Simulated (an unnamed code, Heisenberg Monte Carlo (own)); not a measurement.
# From J_ij to an ordering temperature, by hand: Eu2CN2O2

The couplings of Eu2CN2O2 come from one DFT run. What ordering temperature do they give in mean field, and can the program's values be reproduced by hand?

Main program and level: unnamed code; PBEsol with U = 6 eV on Eu f; plane-wave spin-polarised DFT, collinear, default PAW files, exchange couplings from one run's states.

In doubt: couplings from runs with rigid moments are approximate, which bears on exchange couplings and what follows from them.

### Step 1. The structure

Symmetry: P-3m1, No. 164, trigonal system. The conventional cell has a = 3.862 Å, b = 3.862 Å, c = 8.354 Å, α = 90.00°, β = 90.00°, γ = 120.00°. Nearest to Eu lie 4 O at 2.32 to 2.36 Å and 3 N at 2.66 Å. Nearest to C lie 2 N at 1.24 Å. Nearest to N lie 1 C at 1.24 Å and 3 Eu at 2.66 Å. Nearest to O lie 4 Eu at 2.32 to 2.36 Å. Farther neighbours and most contacts between anions are not listed.

### Step 2. Given

Input file input.yaml:

```yaml
crystal:
  lattice:
    - [3.8620777145, 0.0, 0.0]
    - [-1.9310388572, 3.3446574121, 0.0]
    - [0.0, 0.0, 8.354055]
  atoms:
    - { symbol: Eu, position: [0.33333333, 0.66666667, 0.820754], spin: 5.9 }
    - { symbol: Eu, position: [0.66666667, 0.33333333, 0.179246], spin: -5.9 }
    - { symbol: C, position: [0.0, 0.0, 0.5] }
    - { symbol: "N", position: [0.0, 0.0, 0.351909] }
    - { symbol: "N", position: [0.0, 0.0, 0.648091] }
    - { symbol: O, position: [0.33333333, 0.66666667, 0.10341] }
    - { symbol: O, position: [0.66666667, 0.33333333, 0.89659] }
magnetization:
  spin_polarized: true
kpoints:
  mp_grid: { grid: [10, 10, 4] }
  band_path:
    path:
      - [0.0, 0.0, 0.0]
      - [0.5, 0.0, 0.0]
      - [0.3333333333, 0.3333333333, 0.0]
      - [0.0, 0.0, 0.0]
      - [0.0, 0.0, 0.5]
      - [0.5, 0.0, 0.5]
      - [0.3333333333, 0.3333333333, 0.5]
    npoints: 11
hamiltonian:
  xc: pbesol
  hubbard:
    sites: [{ species: Eu, l: f, u_eff: 6.0 }]
    projectors: ortho-atomic
scf:
  occupations: { method: fermi_dirac, width: 0.02 }
  lower_state_search: "off"
output:
  write_bands: true
  eigenstates:
    nscf_kmesh: { grid: [10, 10, 4] }
    top_band: c90
    exchange_couplings: { magnetic: [{ species: Eu }] }
checkpoint:
  read: ground.run
```

Started as:

```
dft run input.yaml --threads 4 --pin off --max-ram 8192MiB --backend cpu --events-out ev --progress --plain --runs-dir out
```

Numbers of over 12 decimals in the logs are rounded to 6 here.

The log of the run:

```text
[...]
k-point 1 ↑: bands = [... 26 lower, 5.7397, 7.0860, 7.9033, 7.9033, 8.9171, 11.7214, 12.4911, 12.7662, ... 10 higher]
  k-point 2 ↑: bands = [... 26 lower, 5.4835, 7.0234, 7.8829, 7.8829, 8.9179, 11.8202, 12.5245, 12.8394, ... 10 higher]
  k-point 49 ↓: bands = [... 26 lower, 6.3356, 7.1078, 7.1571, 7.2538, 8.9928, 11.8427, 12.4949, 13.1896, ... 10 higher]
Occupation matrices written to <dir>
[key lines of the parts left out:]
SCF converged after 2 iterations
Magnetization: 0.0000 μB (30.0000 up, 30.0000 down)
Free energy (F): -19459.861362 eV
Fermi energy:    8.400117 eV
```

The job ended after 9.2 min (4 threads of Arm Neoverse V2, shared host; peak memory 4 GiB).

This run about the antiferromagnetic state, at constrained moments, gave the couplings below. The convention is E = −Σ J_ij e_i·e_j over ordered pairs of unit vectors, so every pair counts twice and J > 0 favours parallel moments. The Eu atoms that carry the moments see the same couplings, so one of them stands for all; s is +1 for neighbours whose moment is parallel in this state and −1 for opposed ones.

```tsv
distance (Å)	neighbours z	s	J (meV)
3.73	3	-1	-0.0896
3.86	6	+1	0.0558
5.37	3	-1	-0.0034
5.80	3	-1	-0.00667
6.62	6	-1	0.00103
6.69	6	+1	-0.00012
6.97	3	-1	-0.0118
```

Shells beyond 6.97 Å are left out: from this cut on the running sum stays, over the next shells, within 2.5 % of the sum out to 11.6 Å, so closeness to the program's value is partly built in; the exercise shows the formula.

### Step 3. The molecular field

Replace the neighbours of one spin by their thermal mean, ⟨e_j⟩ = s_j m ẑ. Since each pair enters the energy twice, the spin feels E = −h e_z with h = 2 J₀ m and J₀ = Σ z s J. A classical unit vector in this field has m = L(h/k_BT), and the Langevin function starts as L(x) ≈ x/3. A solution with m ≠ 0 first appears where 2 J₀/(3 k_BT) = 1.

| distance (Å) | z × s × J | term (meV) | running J₀ (meV) | 2 J₀/3k_B (K) |
| --- | --- | --- | --- | --- |
| 3.73 | 3 × (-1) × (-0.0896) | 0.269 | 0.269 | 2.08 |
| 3.86 | 6 × (+1) × (0.0558) | 0.335 | 0.604 | 4.67 |
| 5.37 | 3 × (-1) × (-0.0034) | 0.0102 | 0.614 | 4.75 |
| 5.80 | 3 × (-1) × (-0.00667) | 0.0200 | 0.634 | 4.90 |
| 6.62 | 6 × (-1) × (0.00103) | -0.00618 | 0.628 | 4.86 |
| 6.69 | 6 × (+1) × (-0.00012) | -7.2e-4 | 0.627 | 4.85 |
| 6.97 | 3 × (-1) × (-0.0118) | 0.0354 | 0.662 | 5.12 |

With k_B = 0.08617 meV/K: T = 2 × 0.6623 / (3 × 0.08617) = 5.12 K. The program, summing all shells, gives 5.08 K.

### Step 4. A check against total energies

The energy of a collinear order is −Σ z s J a spin, with the signs s of that order. Summed by program over every pair out to 11.6 Å, against the free energies of self-consistent runs at a smearing of 0.02 eV (meV a magnetic atom, above «antiferro +−»; q in fractions of the reciprocal vectors of the smallest cell):

| typed order | from the couplings | self-consistent | largest moment (μB) |
| --- | --- | --- | --- |
| antiferro q=(0,0,1/2) +−+− | 0.0927 | 0.0929 | 5.88 |
| antiferro q=(0,1/2,1/2) +−+− | 0.649 | 0.389 | 5.88 |
| antiferro q=(0,1/2,0) +−−+ | 0.727 | 0.450 | 5.88 |
| antiferro q=(0,0,1/2) +−−+ | 0.534 | 0.493 | 5.88 |
| ferro ++ | 0.651 | 0.609 | 5.88 |

### Step 5. What came out

* J₀ from the table: 0.662 meV
* mean-field temperature by hand: 5.12 K
* mean-field temperature of the program: 5.08 K

**Reading.** The table gives J₀ = 0.662 meV and a mean-field temperature of 5.12 K, 0.80 % from the program's value. Summed by distance, the neighbours at 3.86 Å support the order most, with 0.335 meV. The couplings miss the energies of the other orders by up to 67 %; leaving out the last 1 Å of pairs moves the sums by under 0.01 meV. Fluctuations lower the estimate: 3.46 K by Tyablikov, 3.62 K by Monte Carlo (own code), smoothed heat-capacity peak and 3.96 K by its susceptibility peak, against 5.08 K in mean field.

Caveats: In sibling runs with other settings (the kind of rotation and the functional; 1 of 4 at rigid moments) the mean-field temperature, where this order stays the lowest by its couplings, runs from 3.22 to 5.29 K. This exercise is set only for crystals whose listed pairs give the program's mean-field value within 4 %, so that agreement is no test of the method. Temperatures are for classical spins of fixed length. Couplings of f moments are uncertain: rigid ones can be several times the constrained ones, and both can miss. The cell is a computed entry of a database, at its computed volume; whether it is the phase that this substance takes at low temperature was not checked, so the results belong to this structure alone. The program's own search for lower states was off in the run that this rests on. Open f shells have many stationary orbital fillings and no spin–orbit coupling acts here, so the state need not be the lowest and spin-only moments miss the orbital part.

[Logs and program files are shortened in this print: banners, set-up blocks, solver, clock and traceback lines can be left out without a mark of their own.]

[Logs are printed without paths, hosts, clocks, repeated set-up lines and the standing remarks that a program may print on its own settings, such as how far it seeks lower states.]

[Hosts, paths, dates, database ids (printed as entryN), source tags and the programs' standing remarks are cut or masked in the printed files.]

[Where a cell is said to come from a database of computed structures, the database is the Materials Project.]
